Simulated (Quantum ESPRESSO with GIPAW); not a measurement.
**Solid-state NMR of ZnF2 by GIPAW**

Wanted: NMR shieldings for each site of ZnF2.

**The experiment to be reproduced.** 19F isotropic shift -200.7 ppm, in “NMR parameters in alkali, alkaline earth and rare earth fluorides from first principle calculations” (2011; arXiv:1105.1645), quoting earlier work. Shifts are on the scales named with the reference lines below.

Main program and level: Quantum ESPRESSO with GIPAW 8.0dev (patched build); DFT, PBEsol, plane-wave PAW (pslibrary 1.0.0 recipes), scalar-relativistic, GIPAW; a patched development version of the program.

This is a report of a sequence of runs, with most program output left out.

## 1. The structure

It takes space group P4_2/mnm (No. 136, tetragonal). The conventional cell has a = 4.705 Å, b = 4.705 Å, c = 3.134 Å, α = 90.00°, β = 90.00°, γ = 90.00°. Nearest to Zn lie 6 F at 2.02 to 2.04 Å. F has 3 Zn at 2.02 to 2.04 Å nearest. Farther neighbours and most contacts between anions are not listed.

Structure file:

```cif
data_structure
_symmetry_space_group_name_H-M 'P4_2/mnm'
_symmetry_Int_Tables_number 136
_cell_length_a 4.7048
_cell_length_b 4.7048
_cell_length_c 3.1338
_cell_angle_alpha 90.000
_cell_angle_beta 90.000
_cell_angle_gamma 90.000
_cell_volume 69.37
loop_
_atom_site_label
_atom_site_type_symbol
_atom_site_symmetry_multiplicity
_atom_site_Wyckoff_symbol
_atom_site_fract_x
_atom_site_fract_y
_atom_site_fract_z
_atom_site_occupancy
Zn1 Zn 2 a 0.50000 0.50000 0.50000 1
F1 F 4 f 0.80368 0.19632 0.50000 1
```

The cell is an entry of the Crystallography Open Database.

This structure had its atoms relaxed beforehand (DFT, PBEsol, plane-wave PAW (pslibrary 1.0.0 recipes), Quantum ESPRESSO with GIPAW), starting from the database entry, since shieldings follow bond lengths closely.

## 2. The SCF step

First the ground state. The response equations take the occupied wavefunctions as exact, so conv_thr is set much tighter than for an energy. No empty states are asked for: the response is solved without them. The mesh has a spacing of 0.29 Å⁻¹ at most. The PAW files were made with ld1.x from the pslibrary 1.0.0 recipes, with GIPAW reconstruction switched on (the recipe of F slightly mended, as the packaged one fails to give a sound file).

Input file scf.in:

```
&control
  calculation = 'scf'
  prefix = 'x'
  outdir = './tmp/'
  pseudo_dir = './'
/
&system
  ibrav = 0
  nat = 6
  ntyp = 2
  ecutwfc = 55
  ecutrho = 330
  nbnd = 26
/
&electrons
  conv_thr = 1.0d-10
  mixing_beta = 0.7
  electron_maxstep = 100
/
ATOMIC_SPECIES
  Zn 65.380 Zn.pbesol-dn-kjpaw_psl.1.0.0-gipaw.UPF
  F 18.998 F.pbesol-n-kjpaw_psl.1.0.0-gipaw.UPF
CELL_PARAMETERS angstrom
  4.70480000 0.00000000 0.00000000
  0.00000000 4.70480000 0.00000000
  0.00000000 0.00000000 3.13380000
ATOMIC_POSITIONS crystal
  Zn 0.50000000 0.50000000 0.50000000
  Zn 0.00000000 0.00000000 -0.00000000
  F 0.80367970 0.19632030 0.50000000
  F 0.69632030 0.69632030 0.00000000
  F 0.19632030 0.80367970 0.50000000
  F 0.30367970 0.30367970 0.00000000
K_POINTS automatic
  5 5 7 0 0 0
```

Run with:

```bash
$ mpirun -np 4 pw.x -nk 4 -in scf.in > scf.out
```

Wall time 24 s (4 MPI ranks of Arm Neoverse V1, shared host); peak memory 0.61 GiB; 94 s of CPU time.

It converged in 14 cycles to an estimated accuracy of 7e-11 Ry, on 24 irreducible k-points.

## 3. Magnetic response

The job finds the current that a weak uniform field induces (applied as a long wave, q_gipaw) and the field that this current makes at each nucleus. On atoms with p or d valence electrons much of the paramagnetic part arises close to the nucleus, where the PAW partial waves rebuild the true states. pawproj makes the reconstruction use the PAW data sets' own projectors.

Input file nmr.in:

```
&inputgipaw
  job = 'nmr'
  prefix = 'x'
  tmp_dir = './tmp/'
  restart_mode = 'from_scratch'
  verbosity = 'low'
  q_gipaw = 0.01
  spline_ps = .true.
  conv_threshold = 1.0d-11
  use_nmr_macroscopic_shape = .false.
  pawproj(1) = .true.
  pawproj(2) = .true.
/
```

Run with:

```bash
$ mpirun -np 4 gipaw.x -in nmr.in > nmr.out
```

Elapsed: 4.5 min, on 4 MPI ranks; peak memory 0.33 GiB; 18 min of CPU time.

The f-sum rule is met to 0.010 of 35.6 (0.03 %). Converged shieldings require that this miss be small, but a small miss does not prove them.

From the symmetric part of each tensor, with principal values σ11 ≤ σ22 ≤ σ33: σ_iso is their mean, the span is σ33 − σ11 and the skew 3(σ_iso − σ22)/span. (gipaw.x prints an anisotropy in another convention.)

```tsv
site	atom no.	atoms in cell	σ_iso (ppm)	span (ppm)	skew
Zn	1	2	1801	90	0.38
F	3	4	338.4	58.5	-0.15
```

The macroscopic shape term is switched off. For a spherical sample the valence susceptibility of this run would add about 9 ppm to every site, a rough estimate, since the susceptibility converges slowly and lacks part of the PAW terms. Differences within the crystal don't depend on it, but shieldings of different compounds can't be compared to better than a few ppm without it.

In this run the largest span is that of Zn (site symmetry mmm), with principal values 1762, 1790 and 1852 ppm.

How the isotropic values are made up (ppm). The core part is that of the free atom's core; bare is the current of the smooth valence states; the last two are what the PAW spheres add to the diamagnetic and the paramagnetic current:

```tsv
site	core	bare	reconstruction, dia	reconstruction, para
Zn	2274.6	37.7	215.9	-726.8
F	305.8	96.6	42.9	-106.9
```

67Zn also has a quadrupolar coupling here. It is not given: on PAW files the efg job of this gipaw.x leaves out the augmentation charge of neighbouring atoms and can miss by tens of per cent.

## 4. Sites, surroundings and shifts

Spectra are read against a reference compound, and shifts rise as shieldings fall. A slope other than one corrects for the functional's tendency to overstate or understate differences of shielding.

Reference lines, from the same functional and files: 19F: δ = (90.2 − σ) / 1.263, zero at CFCl3, fitted to 13 measured values, from BaF2, BaLiF3, CdF2, InF3, K3YF6, KF, LiF, MgF2 and NaF and others, with a scatter of 7.2 ppm r.m.s. (this compound left out) (CaF2 and ScF3 fall off this line, as semilocal functionals put their cations' empty d or f shells too low, and are left out), on σ without the shape term. Kinds of site that fitted badly were split off after the misses were seen, so the scatter is that of the points kept.

Covalently bonded atoms count as neighbours within 1.18 times the sum of their radii. Otherwise a cation's neighbours lie within 1.2 times its shortest bond (1.3 for large cations, each anion's radius taken off where they differ), and an anion's are the cations that count it.

```tsv
site	atom no.	atoms in cell	surroundings	bonds (Å)	δ_iso (ppm)
Zn	1	2	ZnF6	2.02 to 2.04	-
F	3	4	bound to Zn3	2.02 to 2.04	-196.6
```

Simulated spectrum, 19F MAS at 60 kHz, 11.7 T (468.9 MHz), lines broadened by 2 ppm; rigid lattice, with dipolar and J couplings left out: a single narrow line at -196.6 ppm.

## 5. Calculated and measured

```tsv
quantity	site	measured	calculated	difference
19F isotropic shift (ppm)	F	-200.7	-196.6	+4.1
```

## 6. What came out

```json
{
  "19F shift": "-196.6 ppm",
  "67Zn shielding without shape term": "1801 ppm"
}
```

19F has one site (bound to Zn3), with isotropic shift -196.6 ppm. Verdict on the shifts: 19F good, missed by 4.2 ppm at most, within the scatter of its line. No sound run at another cutoff or mesh is at hand, so convergence rests on the f-sum rule and on experience with these files. This build of gipaw.x prints that it is not audited and that its numbers are no references by themselves. It also reports spline_ps as false although the input sets it; why was not traced.

[Logs are printed without paths, hosts, clocks, repeated set-up lines and the standing remarks that a program may print on its own settings, such as how far it seeks lower states.]

[Hosts, paths, dates, database ids (printed as entryN), source tags and the programs' standing remarks are cut or masked in the printed files.]

[Where no reference line passes its bar on scatter, no shift is given, so a measured shift of this compound may stand uncompared.]
